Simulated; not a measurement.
## Charge state +3 of V_N in GaN (P6_3mc)

Wanted: the geometry of V_N at charge +3 in GaN (P6_3mc), and the states that it brings. We take a cell of 72 host atoms with 1 N taken out.

Program: an electronic-structure code. Level of theory: plane-wave PAW DFT, r2SCAN; relaxation and single points of a defect supercell at fixed charge in a uniform background. Results are calculated unless marked as measured.

## 1. The starting structure

The cell holds 71 atoms: 36 Ga and 35 N. Cell: a = 9.550 Å, b = 9.550 Å, c = 10.368 Å, α = 90.0°, β = 90.0°, γ = 120.0°. It derives from GaN (space group P6_3mc). Nearest the centre at fractional (0.556, 0.444, 0.438): Ga26 at 1.95 Å, Ga57 at 1.95 Å, Ga34 at 1.95 Å, Ga33 at 1.95 Å, N59 at 3.18 Å, N28 at 3.18 Å, N35 at 3.18 Å, N32 at 3.18 Å. The cell carries charge +3.

Structure file:

```xyz
71
Lattice="9.5498 0.0000 0.0000 -4.7749 8.2704 0.0000 0.0000 0.0000 10.3677" Properties=species:S:1:pos:R:3 pbc="T T T"
Ga    1.5916    0.9189    2.5873
Ga    0.0000    1.8379    5.1792
N     1.5916    0.9189    4.5405
N     0.0000    1.8379    1.9486
Ga    1.5916    0.9189    7.7711
Ga    0.0000    1.8379   10.3630
N     1.5916    0.9189    9.7243
N     0.0000    1.8379    7.1324
Ga    0.0000    3.6757    2.5873
Ga   -1.5916    4.5947    5.1792
N     0.0000    3.6757    4.5405
N    -1.5916    4.5947    1.9486
Ga    0.0000    3.6757    7.7711
Ga   -1.5916    4.5947   10.3630
N     0.0000    3.6757    9.7243
N    -1.5916    4.5947    7.1324
Ga   -1.5916    6.4325    2.5873
Ga   -3.1833    7.3515    5.1792
N    -1.5916    6.4325    4.5405
N    -3.1833    7.3515    1.9486
Ga   -1.5916    6.4325    7.7711
Ga   -3.1833    7.3515   10.3630
N    -1.5916    6.4325    9.7243
N    -3.1833    7.3515    7.1324
Ga    4.7749    0.9189    2.5873
Ga    3.1833    1.8379    5.1792
N     4.7749    0.9189    4.5405
N     3.1833    1.8379    1.9486
Ga    4.7749    0.9189    7.7711
Ga    3.1833    1.8379   10.3630
N     4.7749    0.9189    9.7243
N     3.1833    1.8379    7.1324
Ga    3.1833    3.6757    2.5873
Ga    1.5916    4.5947    5.1792
N     1.5916    4.5947    1.9486
Ga    3.1833    3.6757    7.7711
Ga    1.5916    4.5947   10.3630
N     3.1833    3.6757    9.7243
N     1.5916    4.5947    7.1324
Ga    1.5916    6.4325    2.5873
Ga    0.0000    7.3515    5.1792
N     1.5916    6.4325    4.5405
N     0.0000    7.3515    1.9486
Ga    1.5916    6.4325    7.7711
Ga    0.0000    7.3515   10.3630
N     1.5916    6.4325    9.7243
N     0.0000    7.3515    7.1324
Ga    7.9582    0.9189    2.5873
Ga    6.3665    1.8379    5.1792
N     7.9582    0.9189    4.5405
N     6.3665    1.8379    1.9486
Ga    7.9582    0.9189    7.7711
Ga    6.3665    1.8379   10.3630
N     7.9582    0.9189    9.7243
N     6.3665    1.8379    7.1324
Ga    6.3665    3.6757    2.5873
Ga    4.7749    4.5947    5.1792
N     6.3665    3.6757    4.5405
N     4.7749    4.5947    1.9486
Ga    6.3665    3.6757    7.7711
Ga    4.7749    4.5947   10.3630
N     6.3665    3.6757    9.7243
N     4.7749    4.5947    7.1324
Ga    4.7749    6.4325    2.5873
Ga    3.1833    7.3515    5.1792
N     4.7749    6.4325    4.5405
N     3.1833    7.3515    1.9486
Ga    4.7749    6.4325    7.7711
Ga    3.1833    7.3515   10.3630
N     4.7749    6.4325    9.7243
N     3.1833    7.3515    7.1324
```

The host's dielectric constants go in as inputs: (5.83, 5.83, 6.02) for the electrons alone, (10.10, 10.10, 11.19) with the ions, computed on the host (DFPT, PBEsol, on the r2SCAN cell), and a cell off the functional's own equilibrium shifts the ionic part.

The cell's shortest repeat is 9.5 Å.

## 2. Relaxing the atoms, r2SCAN

Each atom starts 0.05 Å or so off its site in a random direction: a symmetric start keeps its symmetry, and would miss off-centre moves and Jahn–Teller distortions. Forces are taken at one point at (¼, ¼, ¼). The cell holds 3 electrons fewer than the neutral one, with a uniform background that keeps it neutral on the whole.

File qp3.relax/input.yaml:

```yaml
crystal:
  lattice:
    - [9.54981763, 0.0, 0.0]
    - [-4.77490882, 8.27038467, 0.0]
    - [0.0, 0.0, 10.36766323]
  atoms:
    - { symbol: Ga, position: [0.22222222, 0.11111111, 0.24955312] }
    - { symbol: Ga, position: [0.11111111, 0.22222222, 0.49955312] }
    - { symbol: "N", position: [0.22222222, 0.11111111, 0.43794688] }
    - { symbol: "N", position: [0.11111111, 0.22222222, 0.18794688] }
    - { symbol: Ga, position: [0.22222222, 0.11111111, 0.74955312] }
    - { symbol: Ga, position: [0.11111111, 0.22222222, 0.99955312] }
    - { symbol: "N", position: [0.22222222, 0.11111111, 0.93794688] }
    - { symbol: "N", position: [0.11111111, 0.22222222, 0.68794688] }
    - { symbol: Ga, position: [0.22222222, 0.44444444, 0.24955312] }
    - { symbol: Ga, position: [0.11111111, 0.55555556, 0.49955312] }
    - { symbol: "N", position: [0.22222222, 0.44444444, 0.43794688] }
    - { symbol: "N", position: [0.11111111, 0.55555556, 0.18794688] }
    - { symbol: Ga, position: [0.22222222, 0.44444444, 0.74955312] }
    - { symbol: Ga, position: [0.11111111, 0.55555556, 0.99955312] }
    - { symbol: "N", position: [0.22222222, 0.44444444, 0.93794688] }
    - { symbol: "N", position: [0.11111111, 0.55555556, 0.68794688] }
    - { symbol: Ga, position: [0.22222222, 0.77777778, 0.24955312] }
    - { symbol: Ga, position: [0.11111111, 0.88888889, 0.49955312] }
    - { symbol: "N", position: [0.22222222, 0.77777778, 0.43794688] }
    - { symbol: "N", position: [0.11111111, 0.88888889, 0.18794688] }
    - { symbol: Ga, position: [0.22222222, 0.77777778, 0.74955312] }
    - { symbol: Ga, position: [0.11111111, 0.88888889, 0.99955312] }
    - { symbol: "N", position: [0.22222222, 0.77777778, 0.93794688] }
    - { symbol: "N", position: [0.11111111, 0.88888889, 0.68794688] }
    - { symbol: Ga, position: [0.55555556, 0.11111111, 0.24955312] }
    - { symbol: Ga, position: [0.44444444, 0.22222222, 0.49955312] }
    - { symbol: "N", position: [0.55555556, 0.11111111, 0.43794688] }
    - { symbol: "N", position: [0.44444444, 0.22222222, 0.18794688] }
    - { symbol: Ga, position: [0.55555556, 0.11111111, 0.74955312] }
    - { symbol: Ga, position: [0.44444444, 0.22222222, 0.99955312] }
    - { symbol: "N", position: [0.55555556, 0.11111111, 0.93794688] }
    - { symbol: "N", position: [0.44444444, 0.22222222, 0.68794688] }
    - { symbol: Ga, position: [0.55555556, 0.44444444, 0.24955312] }
    - { symbol: Ga, position: [0.44444444, 0.55555556, 0.49955312] }
    - { symbol: "N", position: [0.44444444, 0.55555556, 0.18794688] }
    - { symbol: Ga, position: [0.55555556, 0.44444444, 0.74955312] }
    - { symbol: Ga, position: [0.44444444, 0.55555556, 0.99955312] }
    - { symbol: "N", position: [0.55555556, 0.44444444, 0.93794688] }
    - { symbol: "N", position: [0.44444444, 0.55555556, 0.68794688] }
    - { symbol: Ga, position: [0.55555556, 0.77777778, 0.24955312] }
    - { symbol: Ga, position: [0.44444444, 0.88888889, 0.49955312] }
    - { symbol: "N", position: [0.55555556, 0.77777778, 0.43794688] }
    - { symbol: "N", position: [0.44444444, 0.88888889, 0.18794688] }
    - { symbol: Ga, position: [0.55555556, 0.77777778, 0.74955312] }
    - { symbol: Ga, position: [0.44444444, 0.88888889, 0.99955312] }
    - { symbol: "N", position: [0.55555556, 0.77777778, 0.93794688] }
    - { symbol: "N", position: [0.44444444, 0.88888889, 0.68794688] }
    - { symbol: Ga, position: [0.88888889, 0.11111111, 0.24955312] }
    - { symbol: Ga, position: [0.77777778, 0.22222222, 0.49955312] }
    - { symbol: "N", position: [0.88888889, 0.11111111, 0.43794688] }
    - { symbol: "N", position: [0.77777778, 0.22222222, 0.18794688] }
    - { symbol: Ga, position: [0.88888889, 0.11111111, 0.74955312] }
    - { symbol: Ga, position: [0.77777778, 0.22222222, 0.99955312] }
    - { symbol: "N", position: [0.88888889, 0.11111111, 0.93794688] }
    - { symbol: "N", position: [0.77777778, 0.22222222, 0.68794688] }
    - { symbol: Ga, position: [0.88888889, 0.44444444, 0.24955312] }
    - { symbol: Ga, position: [0.77777778, 0.55555556, 0.49955312] }
    - { symbol: "N", position: [0.88888889, 0.44444444, 0.43794688] }
    - { symbol: "N", position: [0.77777778, 0.55555556, 0.18794688] }
    - { symbol: Ga, position: [0.88888889, 0.44444444, 0.74955312] }
    - { symbol: Ga, position: [0.77777778, 0.55555556, 0.99955312] }
    - { symbol: "N", position: [0.88888889, 0.44444444, 0.93794688] }
    - { symbol: "N", position: [0.77777778, 0.55555556, 0.68794688] }
    - { symbol: Ga, position: [0.88888889, 0.77777778, 0.24955312] }
    - { symbol: Ga, position: [0.77777778, 0.88888889, 0.49955312] }
    - { symbol: "N", position: [0.88888889, 0.77777778, 0.43794688] }
    - { symbol: "N", position: [0.77777778, 0.88888889, 0.18794688] }
    - { symbol: Ga, position: [0.88888889, 0.77777778, 0.74955312] }
    - { symbol: Ga, position: [0.77777778, 0.88888889, 0.99955312] }
    - { symbol: "N", position: [0.88888889, 0.77777778, 0.93794688] }
    - { symbol: "N", position: [0.77777778, 0.88888889, 0.68794688] }
  host:
    repeats: [3, 3, 2]
    atoms:
      - { symbol: Ga, position: [0.66666667, 0.33333333, 0.49910624] }
      - { symbol: Ga, position: [0.33333333, 0.66666667, 0.99910624] }
      - { symbol: "N", position: [0.66666667, 0.33333333, 0.87589376] }
      - { symbol: "N", position: [0.33333333, 0.66666667, 0.37589376] }
total_charge: 3
basis:
  ecutwfc: 500
  xc_grid: 2
hamiltonian:
  xc: r2scan
  pseudopotentials: { kind: paw, paw: { folder: soft_1 } }
kpoints:
  mp_grid: { grid: [1, 1, 1], shift: [0.25, 0.25, 0.25] }
scf:
  occupations: { method: fixed }
  max_iter: 100
output:
  forces: true
  charged_corrections:
    epsilon: [5.83, 5.83, 6.02]
    static_epsilon: [10.1, 10.1, 11.19]
    defect_position: [0.555556, 0.444444, 0.437947]
relax:
  f_tol: 0.02
  max_steps: 80
  random_displacement: { amplitude: 0.05, seed: 2141 }
checkpoint:
  write: "../qp3.relax.run"
  compress: false
  write_wavefunctions: true
  write_every: 100000
```

Run with:

```
$ dft run input.yaml --threads 8 --pin off --max-ram 15073MiB --backend cpu --events-out ev --progress --plain --runs-dir out
```

Numbers of over 12 decimals in the logs are rounded to 6 here.

What it wrote:

```text
[... repeated set-up lines and file paths are left out, and long positions are rounded to six places ...]
Engine: dft, aarch64-unknown-linux-gnu
Pseudopotentials: kind: paw
Pseudopotential: Ga, paw, valence charge 13, recommended cutoff 500 eV (meta_gga), soft_1/Ga.paw
Pseudopotential: N, paw, valence charge 5, recommended cutoff 500 eV (meta_gga), soft_1/N.paw
Functional definition: r2SCAN
  parameter k0 = 0.174
  parameter k1 = 0.065
  parameter a1 = 4.9479
  exchange = r2scan_x(k0 = k0, k1 = k1, a1 = a1)
  correlation = r2scan_c
Crystal: 71 atoms, lattice volume = 818.845 Å³
Basis set: ecut = 500 eV, 20899 PW (Γ), exchange–correlation on 144×144×160 points (8 copies of the dense FFT grid, shifted against one another)
Bands: 391, of which v1, the nominal top of the filled ones, is band 320 counted from 1 (319 counted from 0)
Symmetry: 1 space group operations
k-points: 1
Non-local potential: Ga, projectors of the file, l = 0: 2, l = 1: 2, l = 2: 3, l = 3: 1
Non-local potential: N, projectors of the file, l = 0: 2, l = 1: 2, l = 2: 1
PAW form: soft (Blöchl's): semilocal exchange-correlation on the pseudo side does not see the compensation charge
PAW frozen core: Ga, regenerated for the run's functional (the file was generated under x = pbe(κ = 0.804, μ = 0.219515), c = pbe(β = 0.066725))
PAW frozen core: N, regenerated for the run's functional (the file was generated under x = pbe(κ = 0.804, μ = 0.219515), c = pbe(β = 0.066725))
PAW one-centre angular grid: Ga, 590 points (default); XC on 160 Gauss nodes
PAW one-centre angular grid: N, 302 points (default); XC on 160 Gauss nodes
Initial density: superposition of atomic densities (chi_scale 0.1, normalization cell, long waves kept (reshape's long-wave potential 0.26 eV rms))
Initial wavefunctions: pseudopotential atomic-orbital guess
Functional: x = r2scan, c = r2scan; τ floored in thin density (d = 2e-4 eV/Å³)
SCF iter   1: F=—  HF=-150014.384942 eV  |F-HF|=—  |Δ(HF+E_count)|=         —  Δρ=1.29e-1  dr2=1.04e2  dr2_τ=9.70e0  ethr=3.10e-3  ⟨swp⟩=4.0  Hψ=1015  notcnv=0  defer=67
preconditioner: auto → Resta (q_TF=auto, 2.619 Å⁻¹)  ε∞=4.3  [insulator: Δε(μ)=0.850 eV  Ē_g=18.129 eV  n_scr=236 (ndim 8)  ℏωp=32.8 eV  f_vac=0.000  ε∞_Penn≈4.3]
SCF iter   2: F=—  HF=-149990.812284 eV  |F-HF|=—  |Δ(HF+E_count)|=    2.36e1  Δρ=5.52e-2  dr2=1.64e1  dr2_τ=1.62e0  ethr=3.10e-3  ⟨swp⟩=3.0  Hψ=752  notcnv=0  defer=69
SCF iter   3: F=—  HF=-149991.312234 eV  |F-HF|=—  |Δ(HF+E_count)|=   5.00e-1  Δρ=2.70e-2  dr2=7.96e0  dr2_τ=3.64e-1  ethr=2.56e-3  ⟨swp⟩=2.0  Hψ=431  notcnv=0  defer=67
SCF iter   4: F=—  HF=-149990.772734 eV  |F-HF|=—  |Δ(HF+E_count)|=   5.40e-1  Δρ=1.19e-2  dr2=2.33e0  dr2_τ=1.57e-1  ethr=1.24e-3  ⟨swp⟩=3.0  Hψ=615  notcnv=0  defer=69
SCF iter   5: F=—  HF=-149990.553717 eV  |F-HF|=—  |Δ(HF+E_count)|=   2.19e-1  Δρ=5.85e-3  dr2=4.41e-1  dr2_τ=5.48e-3  ethr=3.65e-4  ⟨swp⟩=2.0  Hψ=429  notcnv=0  defer=69
SCF iter   6: F=—  HF=-149990.640733 eV  |F-HF|=—  |Δ(HF+E_count)|=   8.70e-2  Δρ=7.60e-3  dr2=1.13e0  dr2_τ=2.27e-2  ethr=6.90e-5  ⟨swp⟩=3.0  Hψ=614  notcnv=0  defer=69  recentre
SCF iter   7: F=—  HF=-149990.558776 eV  |F-HF|=—  |Δ(HF+E_count)|=   8.20e-2  Δρ=3.18e-3  dr2=1.86e-1  dr2_τ=2.49e-3  ethr=6.90e-5  ⟨swp⟩=3.0  Hψ=613  notcnv=0  defer=69
SCF iter   8: F=—  HF=-149990.556170 eV  |F-HF|=—  |Δ(HF+E_count)|=   2.61e-3  Δρ=2.22e-3  dr2=4.03e-2  dr2_τ=9.77e-4  ethr=2.91e-5  ⟨swp⟩=2.0  Hψ=431  notcnv=0  defer=69
SCF iter   9: F=—  HF=-149990.554872 eV  |F-HF|=—  |Δ(HF+E_count)|=   1.30e-3  Δρ=8.09e-4  dr2=8.66e-3  dr2_τ=5.46e-4  ethr=6.29e-6  ⟨swp⟩=2.0  Hψ=372  notcnv=0  defer=69
SCF iter  10: F=—  HF=-149990.554356 eV  |F-HF|=—  |Δ(HF+E_count)|=   5.16e-4  Δρ=5.65e-4  dr2=1.42e-3  dr2_τ=6.66e-5  ethr=1.35e-6  ⟨swp⟩=2.0  Hψ=612  notcnv=0  defer=69
SCF iter  11: F=—  HF=-149990.554241 eV  |F-HF|=—  |Δ(HF+E_count)|=   1.15e-4  Δρ=2.19e-4  dr2=3.31e-4  dr2_τ=1.63e-5  ethr=2.22e-7  ⟨swp⟩=2.0  Hψ=610  notcnv=0  defer=69
SCF iter  12: F=—  HF=-149990.554224 eV  |F-HF|=—  |Δ(HF+E_count)|=   1.68e-5  Δρ=7.78e-5  dr2=9.37e-5  dr2_τ=3.54e-6  ethr=5.18e-8  ⟨swp⟩=2.0  Hψ=612  notcnv=0  defer=69
SCF iter  13: F=—  HF=-149990.554221 eV  |F-HF|=—  |Δ(HF+E_count)|=   2.67e-6  Δρ=4.89e-5  dr2=3.20e-5  dr2_τ=1.68e-6  ethr=1.46e-8  ⟨swp⟩=2.0  Hψ=387  notcnv=0  defer=69
SCF iter  14: F=-149990.554216 eV  HF=-149990.554220 eV  |F-HF|=3.54e-6  |Δ(HF+E_count)|=   1.49e-6  Δρ=1.89e-5  dr2=4.64e-6  dr2_τ=7.99e-8  ethr=1.56e-9  ⟨swp⟩=2.0  Hψ=1039  notcnv=0
SCF 1 converged in 14 iterations: F = -149990.554216 eV  dr2 = 4.64e-6
  greatest PAW one-centre occupation: 0.994 electrons in one spin orbital (limit 2), on the Ga atom at site 4 (counted from 0), in its partial waves of l = 2
relax step   1: F+E_penalty+E_count = -149990.55421604 eV  Δ(F+E_penalty+E_count) = +0.000e0 eV  max|allowed force component| = 1.491e0 eV/Å  Δτ_max = 0.0000 Å  (14 SCF iters, dr2 threshold 1.00e-5 eV, accepted)
[...]
relax step   2: F+E_penalty+E_count = -149992.15188938 eV  Δ(F+E_penalty+E_count) = -1.598e0 eV  max|allowed force component| = 1.520e0 eV/Å  Δτ_max = 0.1093 Å  (10 SCF iters, dr2 threshold 1.00e-4 eV, accepted)
relax step   3: F+E_penalty+E_count = -149993.77615358 eV  Δ(F+E_penalty+E_count) = -1.624e0 eV  max|allowed force component| = 1.180e0 eV/Å  Δτ_max = 0.1951 Å  (7 SCF iters, dr2 threshold 1.00e-4 eV, accepted)
relax step   4: F+E_penalty+E_count = -149994.17435110 eV  Δ(F+E_penalty+E_count) = -3.982e-1 eV  max|allowed force component| = 2.863e-1 eV/Å  Δτ_max = 0.1514 Å  (6 SCF iters, dr2 threshold 1.00e-4 eV, accepted)
relax step   5: F+E_penalty+E_count = -149994.19544187 eV  Δ(F+E_penalty+E_count) = -2.109e-2 eV  max|allowed force component| = 6.399e-2 eV/Å  Δτ_max = 0.0641 Å  (6 SCF iters, dr2 threshold 5.12e-6 eV, accepted)
relax step   6: F+E_penalty+E_count = -149994.19762182 eV  Δ(F+E_penalty+E_count) = -2.180e-3 eV  max|allowed force component| = 2.516e-2 eV/Å  Δτ_max = 0.0074 Å  (7 SCF iters, accepted)
[...]
relax step   7: F+E_penalty+E_count = -149994.19808666 eV  Δ(F+E_penalty+E_count) = -4.648e-4 eV  max|allowed force component| = 4.838e-3 eV/Å  Δτ_max = 0.0031 Å  (6 SCF iters, accepted)
NSCF: frozen V_eff on 1 k-points
the band table was solved once a step of the walk had ended and its energy, with any forces and stress, was formed, with the checks that follow a solve (1520 applications of the Hamiltonian). They found nothing against the state; [...]
iter 1 solved again at ethr=4.20e-12 eV; its pass at ethr=3.10e-3 eV (dr2=2.69e-8 eV) is discarded
SCF iter   1: F=—  HF=-149994.198087 eV  |F-HF|=—  |Δ(HF+E_count)|=         —  Δρ=1.98e-6  dr2=2.70e-8  dr2_τ=2.59e-9  ethr=4.20e-12  ⟨swp⟩=3.0  Hψ=1411  notcnv=0
SCF iter   2: F=-149994.198087 eV  HF=-149994.198087 eV  |F-HF|=3.87e-9  |Δ(HF+E_count)|=   2.10e-9  Δρ=9.15e-7  dr2=5.53e-9  dr2_τ=5.04e-10  ethr=4.20e-12  ⟨swp⟩=4.0  Hψ=1036  notcnv=0
SCF 8 converged in 2 iterations: F = -149994.198087 eV  dr2 = 5.53e-9
NSCF: frozen V_eff on 1 k-points
the band table was solved once a step of the walk had ended and its energy, with any forces and stress, was formed, with the checks that follow a solve (1112 applications of the Hamiltonian). They found nothing against the state; [...]
SCF converged after 2 iterations
Free energy (F): -149994.198087 eV
Harris-Foulkes:  -149994.198087 eV  (|F-HF|=3.87e-9)
Internal energy: -149994.198087 eV  (E = F + TS)
E sigma→0 (E₀):  -149994.198087 eV
Fermi energy:    9.059312 eV
--- Per-component energies (eV) ---
  E_band       = -638.594833
  E_kinetic    = 8490.059313
  E_local      = -52399.750534  (includes V_loc(G=0)·N_el)
  E_nonlocal   = -1952.171335
  E_hartree    = 33054.638219
  E_xc         = -4084.645005
  E_vxc        = -4918.747060  (∫ρ·V_xc dr)
  E_paw        = -76949.084603  (= ΣΔE_a)
  E_vpaw       = -16235.191970  (= ΣTr[D̂ρ^β])
  E_aug_tail   = 0.000965  (compensation charges beyond the density's cutoff)
  E_vtau       = 267.929533  (kinetic-family band-sum trace: ∫τ·v_τ [+ j·A + Jᵃ·Aᵃ] dr)
  E_ewald      = -56128.699985
  E_core_change = -24.545120  (= ΣΔE_core)
  E_smearing   = -0.000000  (= −TS)
  E_closure    = 0.000000  (closes the sum)
  E_deformation_potential = 53.878639  (in the stress; not in F)
  Σ components = -149994.198087   (vs F -149994.198087, Δ=0.00e0)
--- Forces (eV/Å), atoms counted from 1 ---
  atom   1  Ga     0.00010145     0.00006444    -0.00051611
  atom   2  Ga     0.00061045    -0.00088825    -0.00079748
  [... 23 atoms left out ...]
  atom  26  Ga     0.00018390    -0.00013740     0.00424869
  [... 1 atom left out ...]
  atom  28  N      0.00017760    -0.00006178     0.00013703
  [... 3 atoms left out ...]
  atom  32  N      0.00013839     0.00172535    -0.00065628
  atom  33  Ga     0.00003279     0.00156168     0.00047483
  atom  34  Ga    -0.00037237    -0.00122695     0.00488747
  atom  35  N     -0.00053552     0.00020765    -0.00120716
  [... 3 atoms left out ...]
  atom  39  N      0.00089403     0.00107419    -0.00215432
  [... 17 atoms left out ...]
  atom  57  Ga    -0.00021794    -0.00084422     0.00435478
  [... 1 atom left out ...]
  atom  59  N      0.00094130    -0.00020821    -0.00100060
  [... 3 atoms left out ...]
  atom  63  N     -0.00041852     0.00074453    -0.00096218
  [... 8 atoms left out ...]
  max |Σ_I F_I| component: 4.38e-3 eV/Å
--- Charged-cell corrections in eV (Makov–Payne, q = +3.000 e, ε = [10.100, 10.100, 11.190]) ---
  F (periodic)     = -149994.198087  (uncorrected; the corrections below are reported, never added to it)
  E_corr1          = +1.888893  (monopole, q²α_M/2ε̄L, of the cell on which ε is isotropic)
  F Makov-Payne    = -149992.309194  (F + E_corr1; no measured alignment; for a localised charge, not one spread in a band: unchecked)
  no potential alignment in this run, which stands beside a crystal: run the host's input off dft write-host-input, and read the two finished runs by dft place-levels (neither reads a slab, a wire or a sheet, whose cell leaves a vacuum)
--- Band table (eV) ---
  k-point 0: bands = ["-7.3828", "-7.2336", "-7.1921", "-7.0765", [... 383 left out ...] "18.4224", "18.4452", "18.4939", "18.5695"]
--- Relaxed structure (7 steps of the walk, 7 accepted, 0 SCFs on fresh bases) ---
  F+E_penalty+E_count = -149994.19808666 eV   max|allowed force component| = 4.838e-3 eV/Å
  atoms:
    - { symbol: Ga, position: [0.220526, 0.110425, 0.246407] }
    - { symbol: Ga, position: [0.108550, 0.221237, 0.501549] }
    [... 23 atoms left out ...]
    - { symbol: Ga, position: [0.423150, 0.180138, 0.511820] }
    [... 1 atom left out ...]
    - { symbol: N, position: [0.443282, 0.219624, 0.187073] }
    [... 3 atoms left out ...]
    - { symbol: N, position: [0.444403, 0.221764, 0.689210] }
    - { symbol: Ga, position: [0.555900, 0.444304, 0.205618] }
    - { symbol: Ga, position: [0.423310, 0.576963, 0.511921] }
    - { symbol: N, position: [0.443596, 0.556548, 0.187119] }
    [... 3 atoms left out ...]
    - { symbol: N, position: [0.444593, 0.555645, 0.689211] }
    [... 17 atoms left out ...]
    - { symbol: Ga, position: [0.820112, 0.577116, 0.511850] }
    [... 1 atom left out ...]
    - { symbol: N, position: [0.780586, 0.556926, 0.187092] }
    [... 3 atoms left out ...]
    - { symbol: N, position: [0.778457, 0.555787, 0.689227] }
    [... 8 atoms left out ...]
```

It took 1.9 min on 8 threads of Arm Neoverse V2, shared host; peak memory 2.7 GiB.

(Continued in part 2 of 2.)

[Logs are printed without paths, hosts, clocks, repeated set-up lines and the standing remarks that a program may print on its own settings, such as how far it seeks lower states.]

[Hosts, paths, dates, database ids (printed as entryN), source tags and the programs' standing remarks are cut or masked in the printed files.]

[A defect's name tells the site on which it was built; relaxed atoms can leave that site.]

[For some hosts the program warned that the k-mesh of the response run may be too coarse for force constants and the static dielectric constant; such warnings are not shown here.]
